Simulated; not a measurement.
# Phonon deformation potentials of diamond in LDA: Raman shifts for stress along [110] and in a (001) film

The Raman line of diamond is a convenient stress gauge for films and devices, provided I know how far it moves for a given stress. I want to extract the three deformation potentials from a few biaxially strained cells, and then see by hand whether they reproduce a full calculation for stress along [110], which played no part in fixing them.

## From force constants to a 3 × 3 matrix

In the mode at the zone centre the two carbon sublattices move against each other. For their relative displacement $u$ and reduced mass $\mu$,

$$\mu\,\ddot u_i=-\sum_j K_{ij}u_j,\qquad K_{ij}=\mu\omega_0^2\delta_{ij}+\sum_{kl}K^{(1)}_{ijkl}\,\varepsilon_{kl}.$$

Here I stop at first order in the strain, since the strains are about one per cent. The mode carries no dipole, so no long-range field splits it at rest.

Half-turns about the cubic axes reverse two coordinates at a time. They forbid every coefficient except those of types $xx,xx$; $xx,yy$ and $xy,xy$. Threefold rotations and diagonal mirrors make all members of each type equal. With $M=K^{(1)}\varepsilon/\mu$, three constants remain:

$$M_{xx}=p\,\varepsilon_{xx}+q(\varepsilon_{yy}+\varepsilon_{zz}),\qquad M_{xy}=2r\,\varepsilon_{xy},$$

and their cyclic partners, where $\varepsilon_{xy}$ is the tensor shear. The eigenvalues of $M$ are $\omega^2-\omega_0^2$. Shear also displaces the sublattices, by an amount linear in $\varepsilon_{xy}$; with relaxed atoms this effect is contained in $r$.

I divide by $\omega_0^2$, write $\tilde p,\tilde q,\tilde r$ for the constants and $\Lambda$ for an eigenvalue, so that $\omega=\omega_0\sqrt{1+\Lambda}$.

## The data

The starting structure came from the Crystallography Open Database and was relaxed with LDA. The modes were identified by their polarisation vectors in each strained cell.

| quantity | symbol | value | unit | origin |
| --- | --- | --- | --- | --- |
| frequency of the triplet at rest | $\omega_0$ | 1322.6 | cm⁻¹ | computed [1] |
| imposed strain along [110] | $\varepsilon$ | 1 | % | imposed in the run |
| strain along [−110] | $\varepsilon_1$ | −0.01300 | % | computed [2] |
| strain along [001] | $\varepsilon_2$ | −0.1330 | % | computed [2] |
| cubic lattice constant of the unstrained cell, relaxed with LDA | $a_0$ | 3.5315 | Å | computed [3] |

[1] Computed: unnamed code, plane waves and PAW, LDA, linear response at the zone centre, on cells relaxed at the same level.

[2] Computed: unnamed code, plane waves and PAW, LDA, atoms relaxed at each strain.

[3] Computed: unnamed code, plane waves and PAW, LDA.

## Strain in the (001) plane: p and q

With $\varepsilon_{xx}=\varepsilon_{yy}=\varepsilon_t$ and $\varepsilon_{zz}=\varepsilon_n$, the matrix is diagonal:

$$\Lambda_s=\tilde p\,\varepsilon_n+2\tilde q\,\varepsilon_t,\qquad \Lambda_d=\tilde q\,\varepsilon_n+(\tilde p+\tilde q)\,\varepsilon_t.$$

Rows under biaxial strain in the (001) plane: singlet polarised along [001], doublet across it (computed: unnamed code, plane waves and PAW, LDA, linear response at the zone centre, on cells relaxed at the same level):

| ε across (%) | ε along (%) | σ (GPa, tension +) | singlet (cm⁻¹) | doublet (cm⁻¹) |
| --- | --- | --- | --- | --- |
| −1.000 | 0.271 | −12.582 | 1340.67 | 1348.42 |
| 1.000 | −0.268 | 11.703 | 1305.05 | 1296.50 |

I take differences between the rows of opposite strain, because terms of even order then drop out, apart from a small remainder due to the slightly unequal normal strains.

$$\Lambda_s^{(001)}=\frac{1305.05^2-1340.67^2}{1322.6^2}=-0.05387$$

$$\Lambda_d^{(001)}=\frac{1296.50^2-1348.42^2}{1322.6^2}=-0.07850$$

$$\Delta\varepsilon_t=\frac{1.000-(-1.000)}{100}=0.02000,\qquad \Delta\varepsilon_n=\frac{-0.268-0.271}{100}=-0.005390$$

Subtracting the two laws leaves $\Lambda_s-\Lambda_d=(\tilde p-\tilde q)(\varepsilon_n-\varepsilon_t)$, so

$$\tilde p-\tilde q=\frac{-0.05387+0.07850}{-0.005390-0.02000}=-0.970.$$

Writing the singlet as $\Lambda_s=(\tilde p-\tilde q)\varepsilon_n+\tilde q(\varepsilon_n+2\varepsilon_t)$ gives

$$\tilde q=\frac{-0.05387-(-0.970)(-0.005390)}{-0.005390+2\times0.02000}=-1.71,$$

$$\tilde p=-0.970-1.71=-2.68.$$

Both are negative, as expected for bonds that soften on stretching. Strain along the polarisation acts more strongly than strain across it.

For equal strain $\varepsilon$ on all axes, $\Delta\omega/\omega_0=(\tilde p+2\tilde q)\varepsilon/2$ and $\Delta V/V=3\varepsilon$. The Grüneisen parameter is therefore

$$\gamma=-\frac{\tilde p+2\tilde q}{6}=-\frac{-2.68+2(-1.71)}{6}=1.02.$$

## Strain in the (111) plane: r

Now $\varepsilon_{ij}=\varepsilon_t\delta_{ij}+(\varepsilon_n-\varepsilon_t)/3$. Every diagonal strain is a third of the trace, and $\varepsilon_{xy}=(\varepsilon_n-\varepsilon_t)/3$. The matrix has equal diagonal elements and equal off-diagonal elements $2\tilde r\varepsilon_{xy}$. Acting on $(1,1,1)$, the latter add $4\tilde r\varepsilon_{xy}$; acting on any vector across it, they subtract $2\tilde r\varepsilon_{xy}$. Hence

$$\Lambda_s-\Lambda_d=6\tilde r\,\varepsilon_{xy}=2\tilde r(\varepsilon_n-\varepsilon_t).$$

Rows under biaxial strain in the (111) plane: singlet polarised along [111], doublet across it (computed: unnamed code, plane waves and PAW, LDA, linear response at the zone centre, on cells relaxed at the same level):

| ε across (%) | ε along (%) | σ (GPa, tension +) | singlet (cm⁻¹) | doublet (cm⁻¹) |
| --- | --- | --- | --- | --- |
| −1.000 | 0.117 | −13.823 | 1328.79 | 1357.85 |
| 1.000 | −0.113 | 12.639 | 1317.27 | 1287.66 |

$$\Lambda_s^{(111)}=\frac{1317.27^2-1328.79^2}{1322.6^2}=-0.01743$$

$$\Lambda_d^{(111)}=\frac{1287.66^2-1357.85^2}{1322.6^2}=-0.1062$$

$$\Delta\varepsilon_t=\frac{1.000-(-1.000)}{100}=0.02000,\qquad \Delta\varepsilon_n=\frac{-0.113-0.117}{100}=-0.002300$$

$$\tilde r=\frac{-0.01743+0.1062}{2(-0.002300-0.02000)}=-1.99$$

## Prediction for stress along [110]

Rotating the strains to the cubic axes gives

$$\varepsilon_{xx}=\varepsilon_{yy}=\frac{\varepsilon+\varepsilon_1}{2}=\frac{1.000-0.01300}{2}=0.4935\ \%,$$

$$\varepsilon_{xy}=\frac{\varepsilon-\varepsilon_1}{2}=\frac{1.000+0.01300}{2}=0.5065\ \%.$$

The matrix is diagonal for polarisations [110], [−110] and [001]:

$$\Lambda_{110,\,\bar110}=(\tilde p+\tilde q)\varepsilon_{xx}+\tilde q\varepsilon_2\pm2\tilde r\varepsilon_{xy},\qquad \Lambda_{001}=\tilde p\varepsilon_2+2\tilde q\varepsilon_{xx}.$$

I keep the square root, which costs nothing. With strains in per cent,

$$\Delta\omega_{110}=1322.6\left[\sqrt{1+\frac{(-2.68-1.71)0.4935+(-1.71)(-0.1330)+2(-1.99)0.5065}{100}}-1\right]=-26.4\ \text{cm}^{-1}$$

$$\Delta\omega_{\bar110}=1322.6\left[\sqrt{1+\frac{(-2.68-1.71)0.4935+(-1.71)(-0.1330)-2(-1.99)0.5065}{100}}-1\right]=0.508\ \text{cm}^{-1}$$

$$\Delta\omega_{001}=1322.6\left[\sqrt{1+\frac{(-2.68)(-0.1330)+2(-1.71)0.4935}{100}}-1\right]=-8.83\ \text{cm}^{-1}$$

The tiny second shift is a near cancellation between −1.939 % from the diagonal strains and +2.016 % from the shear. The bonds make it plausible: two of the four have a component along [110] and are stretched, while the mode along [−110] works mainly against the other two, whose length hardly changes.

## Coefficients for a (001) film

In backscattering from a (001) face the selection rules pass only the singlet. From the same pair of rows,

$$\frac{\Delta\omega_s}{\sigma}=\frac{1305.05-1340.67}{11.703-(-12.582)}=-1.47\ \text{cm}^{-1}/\text{GPa}.$$

For small changes $\Delta\omega=\omega_0\Delta\Lambda/2$, so for each per cent of in-plane strain

$$\frac{\Delta\omega_s}{\varepsilon_\parallel}=\frac{1322.6\times(-0.05387)}{2\times0.02000\times100}=-17.8\ \text{cm}^{-1}\text{ per }\%.$$

| step | symbol | value | unit |
| --- | --- | --- | --- |
| relative change of ω² of the singlet between the two (001) rows | $\Lambda_s^{(001)}$ | −0.05387 | – |
| relative change of ω² of the doublet between the two (001) rows | $\Lambda_d^{(001)}$ | −0.07850 | – |
| difference of the strain across | $\Delta\varepsilon_t$ | 0.02000 | – |
| difference of the strain along | $\Delta\varepsilon_n$ | −0.005390 | – |
| p − q, in units of ω₀² | $\tilde p-\tilde q$ | −0.970 | – |
| q/ω₀² | $\tilde q$ | −1.71 | – |
| p/ω₀² | $\tilde p$ | −2.68 | – |
| mode Grüneisen parameter | $\gamma$ | 1.02 | – |
| relative change of ω² of the singlet between the two (111) rows | $\Lambda_s^{(111)}$ | −0.01743 | – |
| relative change of ω² of the doublet between the two (111) rows | $\Lambda_d^{(111)}$ | −0.1062 | – |
| difference of the strain across | $\Delta\varepsilon_t$ | 0.02000 | – |
| difference of the strain along | $\Delta\varepsilon_n$ | −0.002300 | – |
| r/ω₀² | $\tilde r$ | −1.99 | – |
| ε_xx = ε_yy | $\varepsilon_{xx}$ | 0.4935 | % |
| ε_xy | $\varepsilon_{xy}$ | 0.5065 | % |
| shift of the mode polarised along [110] | $\Delta\omega_{110}$ | −26.4 | cm⁻¹ |
| shift of the mode polarised along [−110] | $\Delta\omega_{\bar110}$ | 0.508 | cm⁻¹ |
| shift of the mode polarised along [001] | $\Delta\omega_{001}$ | −8.83 | cm⁻¹ |
| shift of the singlet for each GPa of in-plane stress in a (001) film | $\Delta\omega_s/\sigma$ | −1.47 | cm⁻¹/GPa |
| and for each per cent of in-plane strain | $\Delta\omega_s/\varepsilon_\parallel$ | −17.8 | cm⁻¹ per % |

## Against the full calculation

| quantity | model | reference value | unit | model less reference |
| --- | --- | --- | --- | --- |
| shift of the mode along [110] | −26.4 | −26.4 (a) | cm⁻¹ | 0 |
| shift of the mode along [−110] | 0.508 | 0.640 (a) | cm⁻¹ | −0.132 |
| shift of the mode along [001] | −8.83 | −8.65 (a) | cm⁻¹ | −0.18 |
| frequency at rest, against measurement (context) | 1322.6 | 1332 (b) | cm⁻¹ | −9.4 (−0.7 %) |
| lattice constant of the unstrained cell, against measurement (context: the zero of strain) | 3.5315 | 3.5664 (c) | Å | −0.035 (−1.0 %) |

(a) Full calculation of the withheld runs, as in [1].

(b) Measured: "Recoil Implantation Using Gas-Phase Precursor Molecules" (2021, arXiv:2102.05153); 300 K; Raman line in photoluminescence spectrum, 532 nm excitation; electronic-grade diamond, ion irradiated and annealed; Known diamond Raman value quoted to assign a line seen at 573 nm in a photoluminescence spectrum of ion-irradiated diamond.

(c) Measured: "Superconductivity in diamond" (2004, arXiv:cond-mat/0404156); X-ray diffraction; undoped diamond, literature reference value; Literature comparison value quoted in a figure caption; measurement temperature and sample not stated.

The [110] shift agrees to the printed digit. The other two estimates lie below the full calculation by 0.132 and 0.18 cm⁻¹. Rounding the potentials can account for about 0.06 cm⁻¹ at most.

The rest comes mainly from terms of second order in the strain. Full calculations at 1 % tension and 1 % compression along [110] show it: for both modes the mean of the two shifts is not zero but about 0.16 cm⁻¹ upward, which potentials taken as slopes at zero strain cannot contain. For the mode along [110] the curvature comes almost wholly from the square root, which the estimate keeps, hence the close match there.

This tests the symmetry analysis and linearity, not LDA. The measured values are literature values quoted in papers on other subjects, and serve here as context. The frequency at rest is only 0.7 % low, but that closeness is partly a cancellation: with $\gamma$ near 1, a cell 1 % too short raises the frequency by about 3 %, or some 40 cm⁻¹. At the measured lattice constant LDA would miss by much more.

For reading stress, the zero must therefore come from an unstressed crystal. Using the computed frequency as zero would turn the 9.4 cm⁻¹ offset into a false compression of 6.4 GPa. I have no measured $p$ or $q$ to set beside these potentials, so the coefficient of −1.47 cm⁻¹ per GPa of equal biaxial stress needs calibration before use.

## Where the formula holds

- **Strain:** up to about 1 %, the linear law is good to a few tenths of a cm⁻¹ in these tests. Beyond that, second-order potentials and nonlinear elasticity take over; the stresses of −12.582 and 11.703 GPa at opposite strains already show the latter.
- **Stress state:** the film coefficient requires equal in-plane stresses and a free surface. Otherwise the full matrix must be diagonalised, and a wide-angle lens may admit the doublet.
- **Temperature:** the frequencies are harmonic, at the static LDA volume. Near room temperature an unstressed reference at the same temperature removes most of the thermal shift; in hot crystals anharmonic shifts and broadening need their own treatment.
- **Doping and size:** the potentials describe undoped bulk diamond. Under heavy boron doping, coupling to free carriers shifts and distorts the line; in grains of a few nanometres, confinement admits phonons away from the zone centre.

Wall times in the study that this comes from, which may hold more runs than are used here (LDA, C, 2 atoms, cutoff 420 eV), on shared hosts:

| run | k-mesh | hardware | runs | wall time |
| --- | --- | --- | --- | --- |
| cell relaxation | 10×10×10 | 4 threads of Arm Neoverse N1 | 1 | 1.1 s |
| cell relaxation | 12×12×12 | 4 threads of Arm Neoverse N1 | 18 | 0.82 to 5 s each |
| DFPT phonons | 12×12×12 | 4 threads of Arm Neoverse N1 | 17 | 9.8 to 30 s each |
| cell relaxation | 10×10×10 | 4 threads of Intel Xeon at 2.50GHz (Skylake/Cascade Lake) | 1 | 6.4 s |
| cell relaxation | 12×12×12 | 4 threads of Intel Xeon at 2.50GHz (Skylake/Cascade Lake) | 18 | 5.5 to 34 s each |
| DFPT phonons | 12×12×12 | 4 threads of Intel Xeon at 2.50GHz (Skylake/Cascade Lake) | 17 | 14 to 93 s each |
